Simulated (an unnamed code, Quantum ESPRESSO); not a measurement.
# H (I4/mmm): third-order response, part 3 of 3

Which lines does H (I4/mmm) show in Raman and infrared spectra?

Quantum ESPRESSO 8.0 development, patched; DFT LDA, scalar-relativistic, plane waves, PseudoDojo norm-conserving pseudopotentials.

So far. Step 5 (Zone-centre response): The acoustic modes at Γ come out as far as 0.8 cm⁻¹ from zero, where they should vanish, a small numerical error; the Born charges miss their sum rule by 4.0e-5 e, which is good. Step 6 (Zone-centre analysis): The rule moves no optical mode by more than 0.1 cm⁻¹.

## 8. The same in the unnamed code

A second program on the same cell, potentials, cutoff and meshes tests the implementation of the phonon response, not its convergence. Its field response is summed in its own way. Its k mesh is centred on Γ.

This step: DFT LDA, scalar-relativistic, plane waves, PseudoDojo norm-conserving pseudopotentials (unnamed code).

input.yaml reads:

```yaml
crystal:
  lattice:
    - [-1.405886566, 1.405886566, 1.928668408]
    - [1.405886566, -1.405886566, 1.928668408]
    - [1.405886566, 1.405886566, -1.928668408]
  atoms:
    - { symbol: H, position: [0.9001808384, 0.9001808384, 0.0] }
    - { symbol: H, position: [0.0998191616, 0.0998191616, 0.0] }
kpoints:
  mp_grid: { grid: [12, 12, 12] }
hamiltonian:
  xc: lda
  pseudopotentials: { kind: nc, accuracy: standard }
scf:
  occupations: { method: fixed }
output:
  eigenvalues: true
basis:
  ecutwfc: 1006.821
phonons:
  method: dfpt
  dielectric: true
  rigid_motions: translations
  raman: true
```

Run with:

```sh
$ dft run input.yaml --threads 4 --pin off --max-ram 8192MiB --backend cpu --events-out ev --progress --plain --runs-dir out
```

The program printed:

```text
Warning: basis.ecutwfc = 1006.821 eV is below the records' recommended 1006.821291 eV, and the density's cutoff is lower with it unless basis.ecutrho_ratio is high enough to keep the records' density cutoff: compare with a run at a higher cutoff
Engine: dft, aarch64-unknown-linux-gnu
Pseudopotentials: kind: nc
Pseudopotential: H, nc, valence charge 1, recommended cutoff 1006.821291 eV (normal), H.nc.paw (PseudoDojo's, or run here from an input of PseudoDojo's; its table is named by hamiltonian.pseudopotentials.accuracy)
Functional definition: SPW92
  exchange = slater_x
  correlation = pw_c
Crystal: 2 atoms, lattice volume = 15.248 Å³
Basis set: ecut = 1006.821 eV, 1097 PW (Γ), exchange–correlation on 60×60×60 points (8 copies of the dense FFT grid, shifted against one another)
Bands: 5, of which v1, the nominal top of the filled ones, is band 1 counted from 1 (0 counted from 0)
Symmetry: 16 space group operations
k-points: 476 of 1728 (irreducible under 2 space group operations, time reversal used)
Non-local potential: H, projectors of the file, l = 0: 2, l = 1: 1
Initial density: superposition of atomic densities (chi_scale 0.1, normalization cell)
Initial wavefunctions: pseudopotential atomic-orbital guess
Functional: x = slater, c = lda
SCF iter   1: F=—  HF=-31.559831 eV  |F-HF|=—  |Δ(HF+E_count)|=         —  Δρ=1.07e-1  dr2=1.25e0  ethr=3.10e-3  ⟨swp⟩=3.9  Hψ=19022  notcnv=0  defer=742
preconditioner: auto → none  [insulator: Δε(μ)=8.649 eV  Ē_g=19.748 eV  n_scr=0 (ndim 8)  ℏωp=13.4 eV  f_vac=0.000  ε∞_Penn≈1.5]
SCF iter   2: F=—  HF=-31.137217 eV  |F-HF|=—  |Δ(HF+E_count)|=   4.23e-1  Δρ=3.94e-2  dr2=1.75e-1  ethr=3.10e-3  ⟨swp⟩=3.2  Hψ=7717  notcnv=0  defer=940
SCF iter   3: F=—  HF=-31.067187 eV  |F-HF|=—  |Δ(HF+E_count)|=   7.00e-2  Δρ=1.20e-3  dr2=8.73e-5  ethr=3.10e-3  ⟨swp⟩=3.0  Hψ=4100  notcnv=0  defer=943
SCF iter   4: F=—  HF=-31.067181 eV  |F-HF|=—  |Δ(HF+E_count)|=   6.61e-6  Δρ=1.48e-4  dr2=2.84e-6  ethr=4.36e-6  ⟨swp⟩=2.8  Hψ=3653  notcnv=0  defer=949
SCF iter   5: F=—  HF=-31.067181 eV  |F-HF|=—  |Δ(HF+E_count)|=   6.20e-7  Δρ=1.04e-5  dr2=9.88e-9  ethr=1.42e-7  ⟨swp⟩=1.7  Hψ=2723  notcnv=0  defer=375
SCF iter   6: F=—  HF=-31.067181 eV  |F-HF|=—  |Δ(HF+E_count)|=   9.53e-8  Δρ=1.05e-6  dr2=6.67e-11  ethr=5.00e-12  ⟨swp⟩=7.5  Hψ=13563  notcnv=0
SCF iter   7: F=-31.067181 eV  HF=-31.067181 eV  |F-HF|=4.58e-13  |Δ(HF+E_count)|=  1.44e-11  Δρ=1.19e-7  dr2=1.55e-12  ethr=3.34e-12  ⟨swp⟩=3.6  Hψ=7164  notcnv=0
SCF 1 converged in 7 iterations: F = -31.067181 eV  dr2 = 1.55e-12
NSCF: frozen V_eff on 2 k-points
DFPT response loops at Γ: preconditioner auto → none (the input reference at scf.mixing.eps_inf says where Resta's filter doesn't serve); β = 0.50; Broyden in place of MSR1
── the response to a field inside a basis, on 12×12×12 k-points: an SCF that follows is theirs, and a resumed run solves both again ──
Bands: 2, of which v1, the nominal top of the filled ones, is band 1 counted from 1 (0 counted from 0)
k-points: 159 of 1728
Initial density: handed on by an earlier stage of this run
Initial wavefunctions: pseudopotential atomic-orbital guess (no wavefunctions were taken with the density)
Eigensolver: Dense (159 Hₖ)
SCF iter   1: F=—  HF=-31.067213 eV  |F-HF|=—  |Δ(HF+E_count)|=         —  Δρ=7.00e-5  dr2=7.57e-8  ethr=1.00e-1
preconditioner: auto → none  [insulator: Δε(μ)=7.325 eV  Ē_g=11.653 eV  n_scr=0 (ndim 8)  ℏωp=13.4 eV  f_vac=0.000  ε∞_Penn≈2.3]
SCF iter   2: F=—  HF=-31.067214 eV  |F-HF|=—  |Δ(HF+E_count)|=   1.04e-7  Δρ=3.52e-5  dr2=1.87e-8  ethr=3.79e-9
SCF iter   3: F=-31.067214 eV  HF=-31.067214 eV  |F-HF|=7.79e-12  |Δ(HF+E_count)|=   3.65e-8  Δρ=5.03e-7  dr2=5.28e-12  ethr=9.34e-10
SCF 1 converged in 3 iterations: F = -31.067214 eV  dr2 = 5.28e-12
DFPT response loops at Γ: mixed as the last ones told, above
DFPT response loops at Γ: mixed as the last ones told, above
DFPT response loops at Γ: mixed as the last ones told, above
SCF converged after 7 iterations
Free energy (F): -31.067181 eV
Harris-Foulkes:  -31.067181 eV  (|F-HF|=4.58e-13)
Internal energy: -31.067181 eV  (E = F + TS)
E sigma→0 (E₀):  -31.067181 eV
Fermi energy:    -6.115176 eV
--- Per-component energies (eV) ---
  E_band       = -15.703449
  E_kinetic    = 28.988753
  E_local      = -30.587043  (includes V_loc(G=0)·N_el)
  E_nonlocal   = -4.990072
  E_hartree    = 7.117343
  E_xc         = -17.879488
  E_vxc        = -23.349767  (∫ρ·V_xc dr)
  E_ewald      = -13.716673
  E_smearing   = -0.000000  (= −TS)
  E_closure    = -0.000000  (closes the sum)
  Σ components = -31.067181   (vs F -31.067181, Δ=0.00e0)
--- Band table (eV; the first three rows and the last of 476) ---
  k-point 0: bands = ["-10.9660", "10.5123", "13.0330", "21.3820", "21.3820"]
  k-point 1: bands = ["-10.7710", "9.9298", "12.4534", "19.8176", "20.8887"]
  k-point 2: bands = ["-10.2025", "8.6047", "11.2086", "17.7031", "18.5885"]
  k-point 475: bands = ["-6.1152", "1.5814", "9.5441", "12.3096", "12.3096"]
--- Phonons (Γ-DFPT): 2 representative perturbations + reference, on 476 of 1728 k-points (Σ response iterations 7) ---
  k mesh reduced under 2 symmetry operations, with k and −k counted as one. Each operation leaves every solved perturbation unchanged. A smaller set is not considered because the run solves the response to a homogeneous field
  ASR residual: 1.493e-5 → 0.000e0 eV/Å²; symmetrization residual: 7.775e-8 eV/Å²
  ASR residual per site (eV/Å²): 1.49e-5 1.49e-5
  Γ frequencies (cm⁻¹): 0.00 0.00 0.00 215.09 215.09 4071.85
  ε∞ (high-frequency dielectric tensor):
        1.877743     0.000000     0.000000
        0.000000     1.877743     0.000000
       -0.000000    -0.000000     2.288673
  ε⁰ (static dielectric tensor: ions relaxed, cell fixed):
        1.877743     0.000000     0.000000
       -0.000000     1.877743     0.000000
       -0.000000    -0.000000     2.288673
  ε⁰ − ε∞ (ionic part):
        0.000000    -0.000000     0.000000
       -0.000000     0.000000     0.000000
        0.000000     0.000000     0.000000
  softest optical mode at Γ: 215.09 cm⁻¹; the repairs (sum rule, projections) moved no ω² at Γ by more than (2.04 cm⁻¹)²
  Born effective charges Z* (e; rows j = field, columns β = displacement):
    site 0:
         0.00000    0.00000   -0.00000
         0.00000    0.00000    0.00000
         0.00000    0.00000    0.00000
    site 1:
         0.00000    0.00000    0.00000
         0.00000    0.00000   -0.00000
         0.00000    0.00000    0.00000
  Z* charge neutrality: 2.067e-6 e pre-enforcement
  k-mesh period / interband length: 33.2 Å / 0.93 Å = 35.66 at k = (0.0000, -0.5000, 0.0000), direct gap 8.732 eV — 14 or more, which is no proof of convergence
  Raman tensors (in the event stream and the table raman_tensors.tsv): an entry may err by 1.2e-3 Å², one of the second-order susceptibility by 4.9e-21 pm/V (basis, points and sum rule); their sum over the sites missed zero by 2.220e-16 Å² ahead of its enforcement
  optical modes at Γ without the LO–TO term, one row a degenerate level:
      ω (cm⁻¹)  modes    IR ((D/Å)²/amu)  static Raman (Å⁴/amu)  depolarisation
        215.09      2             0.0000                74.9783           0.750
       4071.85      1             0.0000               753.4647           0.041
  optical modes at Γ + LO–TO along q̂ = [1.0000, 0.0000, 0.0000]:
      ω (cm⁻¹)  modes    IR ((D/Å)²/amu)  static Raman (Å⁴/amu)  depolarisation
        215.09      2             0.0000                74.9783           0.750
       4071.85      1             0.0000               753.4647           0.041
  optical modes at Γ + LO–TO along q̂ = [0.0000, 1.0000, 0.0000]:
      ω (cm⁻¹)  modes    IR ((D/Å)²/amu)  static Raman (Å⁴/amu)  depolarisation
        215.09      2             0.0000                74.9783           0.750
       4071.85      1             0.0000               753.4647           0.041
  optical modes at Γ + LO–TO along q̂ = [0.0000, 0.0000, 1.0000]:
      ω (cm⁻¹)  modes    IR ((D/Å)²/amu)  static Raman (Å⁴/amu)  depolarisation
        215.09      2             0.0000                74.9783           0.750
       4071.85      1             0.0000               753.4647           0.041
```

Elapsed: 41 s, on 4 threads of Arm Neoverse N1, shared host; peak memory 0.54 GiB.

Read from the output:

- sum-rule residual before enforcement: 1.49e-5 eV/Å²
- miss of the charge sum rule: 2.07e-6 e

Activity x (w_L - w)^4 (n + 1)/w, 532 nm, 300 K. Raman lines, with heights relative to the strongest:

```csv
position (cm⁻¹),label,"Stokes intensity, strongest 100"
215,Eg,100
4072,A1g,13
```

## 9. Side by side: QE PseudoDojo and the unnamed code, PseudoDojo

Numbers from this step:

| Property | Result |
| --- | --- |
| root-mean-square difference | 0.03 cm⁻¹ |
| largest difference | 0.03 cm⁻¹ |

Frequencies side by side, by row:

```csv
q (reciprocal lattice),mode,QE PseudoDojo (cm⁻¹),"unnamed code, PseudoDojo (cm⁻¹)"
0 0 0,1,0,0
0 0 0,2,0,0
0 0 0,3,0,0
0 0 0,4,215.1,215.1
0 0 0,5,215.1,215.1
0 0 0,6,4072,4072
```

The two runs side by side. Further quantities:

```csv
quantity,QE PseudoDojo,"unnamed code, PseudoDojo"
mean ε∞,2.015,2.015
"largest Born charge in size (e; the first before, the second after the charge sum rule)",0,0
summed IR intensity ((D/Å)²/amu),0,0
summed Raman activity (Å⁴/amu),828.5,828.5
```

At the zone centre the largest difference (acoustic modes at Γ apart) is 7.4e-4 % of the highest mode.

## 10. Results

| Item | Value |
| --- | --- |
| space group after relaxation | I4/mmm |
| volume per atom | 7.62 Å³ |
| gap on the k-mesh | 7.18 eV |
| highest optical zone-centre mode (no LO-TO term) | 4072 cm⁻¹ |
| lowest optical zone-centre mode | 215.1 cm⁻¹ |
| mean high-frequency dielectric constant | 2.01 |
| imaginary optical modes at the zone centre (no q mesh in this session) | none |
| largest difference from the unnamed code, PseudoDojo | 0.03 cm⁻¹ |

In words: The largest Raman activity of H (I4/mmm) lies at 4072 cm⁻¹. At the LDA level the optical modes of H (I4/mmm) at the zone centre run from 215 to 4072 cm⁻¹. QE PseudoDojo and the unnamed code, PseudoDojo agree to 0.03 cm⁻¹ (7.4e-4 % of the highest mode compared) on all solved modes but the acoustic ones at Γ. These are harmonic frequencies at zero temperature: anharmonic shifts and linewidths and thermal expansion are left out. The build is a development version in which the Raman tensors of release 7.5 are mended; dynmat.x leaves out the electro-optic term of LO lines. The structure comes from a database and need not be the phase that is stable at ambient conditions.

[Host names and launcher messages were left out of these logs when they were recorded.]

[Logs are printed without paths, hosts, clocks, repeated set-up lines and the standing remarks that a program may print on its own settings, such as how far it seeks lower states.]

[Hosts, paths, dates, database ids (printed as entryN), source tags and the programs' standing remarks are cut or masked in the printed files.]
